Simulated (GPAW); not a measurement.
## A GW run on SnS2 (P6_3mc) in GPAW, with inputs changed

What do changed inputs do to GW on SnS2 (P6_3mc)?

Calculated with GPAW 26.7.0; LDA and many-body steps on it, plane waves.

This is a report of a sequence of runs, with most program output left out.

## Step 1: Set-up

Symmetry: P6_3mc, No. 186, hexagonal system. The conventional cell has a = 3.676 Å, b = 3.676 Å, c = 12.339 Å, α = 90.00°, β = 90.00°, γ = 120.00°. Nearest to Sn lie 6 S at 2.58 Å. Nearest to S lie 3 Sn at 2.58 Å. Nearest to S lie 3 Sn at 2.58 Å. Farther neighbours and most contacts between anions are not listed.

Structure file:

```cif
data_structure
_symmetry_space_group_name_H-M 'P6_3mc'
_symmetry_Int_Tables_number 186
_cell_length_a 3.6758
_cell_length_b 3.6758
_cell_length_c 12.3389
_cell_angle_alpha 90.000
_cell_angle_beta 90.000
_cell_angle_gamma 120.000
_cell_volume 144.39
loop_
_atom_site_label
_atom_site_type_symbol
_atom_site_symmetry_multiplicity
_atom_site_Wyckoff_symbol
_atom_site_fract_x
_atom_site_fract_y
_atom_site_fract_z
_atom_site_occupancy
Sn1 Sn 2 b 0.33333 0.66667 0.62500 1
S1 S 2 b 0.66667 0.33333 0.74340 1
S2 S 2 a 0.00000 0.00000 0.00659 1
```

The cell and positions are those that the Materials Project relaxed with its own functionals (PBE, PBE+U or r2SCAN), kept fixed. This is not the form that SnS2 usually takes at ambient conditions.

## Step 2: Base

This step: GPAW 26.7.0; G0W0 on LDA, plane waves, PAW.

G0W0 replaces the xc potential by the self-energy, built once from these orbitals. Only a window of levels is corrected, while the sums run over the empty bands that the input names.

The input, run.py:

```python
import json
import numpy as np
from gpaw.mpi import world
from gpaw.response.g0w0 import G0W0

gw = G0W0('full.gpw',
    filename='gw',
    kpts=[0, 1],
    bands=(24, 28),
    ecut=30,
    nbands=53,
    integrate_gamma='WS',
    ppa=True)
gw.calculate()
res = {mode: {k: v for k, v in r.items() if k != 'sigma_eskwn'}
       for mode, r in gw.all_results.items()}

if world.rank == 0:
    with open('result.json', 'w') as f:
        json.dump(res, f, default=lambda x: x.tolist())
```

Command:

```sh
mpirun -n 4 gpaw python run.py
```

The job ended after 5.7 s (4 MPI ranks of Arm Neoverse V2, shared host; peak memory 1.2 GiB).

This step gave:

* G0W0 gap on the points computed: 3.044 eV
* least direct G0W0 gap on the computed points: 3.065 eV
* Z at the valence top: 0.7768
* Z at the conduction bottom: 0.8071
* starting gap on the mesh: 1.819 eV
* k of the valence top: 0, 0, 0
* k of the conduction bottom: 0.3333, 0, 0

The gap on the mesh goes from 1.82 eV to 3.04 eV, a correction of +1.23 eV.

## Step 3: Fewer bands

run.py: that of step 2 with these lines changed.

```diff
@@ -9,4 +9,4 @@
     bands=(24, 28),
-    ecut=30,
-    nbands=53,
+    ecut=40,
+    nbands=30,
     integrate_gamma='WS',
```

Command:

```sh
mpirun -n 4 gpaw python run.py
```

It took 4.4 s on 4 MPI ranks; peak memory 1.2 GiB; 17 s of CPU time.

Numbers from this step:

```yaml
g0w0_gap_on_the_points_computed: 3.740 eV
least_direct_g0w0_gap_on_the_computed_points: 3.753 eV
z_at_the_valence_top: 0.7525
z_at_the_conduction_bottom: 0.8055
starting_gap_on_the_mesh: 1.819 eV
k_of_the_valence_top: 0, 0, 0
k_of_the_conduction_bottom: 0.3333, 0, 0
```

## Step 4: More bands than the file holds

run.py: that of step 3 with these lines changed.

```diff
@@ -10,3 +10,3 @@
     ecut=40,
-    nbands=30,
+    nbands=1011,
     integrate_gamma='WS',
```

Command:

```sh
mpirun -n 4 gpaw python run.py
```

It took 12 s on 4 MPI ranks; peak memory 1.1 GiB.

The run stopped with an error after 12 s.

The program's words: AssertionError: Increase GS-nbands or decrease chi0-nbands!

The fault put into this input: more bands than the file holds.

## Step 5: Side by side

Times are wall times on 4 MPI ranks of Arm Neoverse V2, shared host, good to a factor of about two.

```tsv
run	mesh	bands	screening cutoff (eV)	DFT gap (eV)	gap on the mesh (eV)	direct (eV)	time
base	3×3×1	53	30	1.819	3.044	3.065	5.7 s
fewer bands	3×3×1	30	40	1.819	3.740	3.753	4.4 s
```

## Step 6: Results

```
base         : 3.044 eV
fewer bands  : 3.740 eV
known limits : not at the basis limit; no spin-orbit coupling; coarse k mesh
```

**Reading.** Fewer bands: +0.696 eV against base (keys changed: ecut_chi and nbands; the shift is their joint effect). Bands and cutoff are finite, so the gap is not at the basis limit. The miss can reach some tenths of an eV and take either sign; the mesh is an error of its own. These stock PAW sets were not made for GW. In the G0W0 runs levels were corrected at 2 k points alone, so a gap called «on the mesh» is the least over those, and an edge elsewhere would be missed. A denser mesh or path gives a starting gap of 1.24 eV: the GW mesh misses a band edge, so its gaps are not the fundamental one. The 3×3×1 mesh is coarse for this cell, which bears on the long-range parts of exchange and screening. The many-body steps are scalar-relativistic: spin-orbit coupling is not in them.

[Paths, hosts, dates, memory and timing lines, banners, echoed tables and standing remarks are left out of the program output.]

[Logs are printed without paths, hosts, clocks, repeated set-up lines and the standing remarks that a program may print on its own settings, such as how far it seeks lower states.]

[Runs of the session that timed out or met a known fault of the program may be left out.]

[Hosts, paths, dates, database ids (printed as entryN), source tags and the programs' standing remarks are cut or masked in the printed files.]
